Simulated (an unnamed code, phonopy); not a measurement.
# AgBr: pressure against volume, fitted and tested on a withheld row

The database entry behind the starting cell differs from later determinations by our own check (about 0.6 % short of the room-temperature cell), so it need not match the best structure at ambient conditions.

System: AgBr, 1 Ag and 1 Br in the cell, space group Fm-3m. From the study “AgBr (Fm-3m): phonons against volume”.

Method: DFT LDA, scalar-relativistic, plane waves, PAW (unnamed code). Settings shared by all rows: cutoff 420 eV.

The table, with one value held back:

| volume (Å³/atom) | pressure (GPa) |
| --- | --- |
| 21.109 | 2.090 |
| 21.436 | ? |
| 21.762 | 0.000 |
| 22.088 | -0.906 |
| 22.415 | -1.731 |
| 22.85 | -2.715 |

Q: Choose a law, fit it, and give the withheld pressure (volume = 21.436 Å³/atom).

**Law.** The bulk modulus is B = −dP/d ln V, and it changes with volume, so the pressure is fitted as a parabola in u = ln(V/22.088). In symbols, P = c0 + c1 u + c2 u², with pressure in GPa.

**Fit.** Least squares on 5 rows gives c0 = -0.90618, c1 = -58.7531 and c2 = 161.385.

| volume (Å³/atom) | u | computed | fit | computed − fit |
| --- | --- | --- | --- | --- |
| 21.109 | -0.045335 | 2.090 | 2.0891 | 0.0009 |
| 21.762 | -0.014869 | 0.000 | 0.0031 | -0.0031 |
| 22.088 | 0 | -0.906 | -0.9062 | 0.0002 |
| 22.415 | 0.014696 | -1.731 | -1.7348 | 0.0038 |
| 22.85 | 0.033917 | -2.715 | -2.7132 | -0.0018 |

At V = 22.088, where u = 0, the slope gives B = −dP/d ln V = 58.8 GPa. The fit crosses zero pressure at u = -0.0148, V = 21.76 Å³/atom.

**Prediction.** At volume = 21.436 Å³/atom, u = -0.029963, so the law predicts 0.9991 GPa. The computed value is 0.996 GPa, 0.0031 below the prediction (0.3 % of it). The row lies between fitted rows, so this is an interpolation. The miss is 1.3 times the rms residual of the fit, 0.0024.

Measured cost of this study's runs, whether or not they are used above (unnamed code, LDA, AgBr, 2 atoms, cutoff 420 eV), all on 4 threads of Arm Neoverse V1, shared host:

| run | k-mesh | q-mesh | runs | wall time |
| --- | --- | --- | --- | --- |
| SCF | 6×6×6 | – | 1 | 0.94 s |
| cell relaxation | 10×10×10 | – | 1 | 3.4 s |
| cell relaxation | 12×12×12 | – | 1 | 3.2 s |
| DFPT phonons | 12×12×12 | 4×4×4 | 6 | 5.1 to 5.3 min each |
| SCF | 12×12×12 | – | 5 | 0.85 to 1.1 s each |

[Hosts, paths, dates, database ids (printed as entryN), source tags and the programs' standing remarks are cut or masked in the printed files.]

[A step with changed settings may run another functional than the one named; its input shows which.]
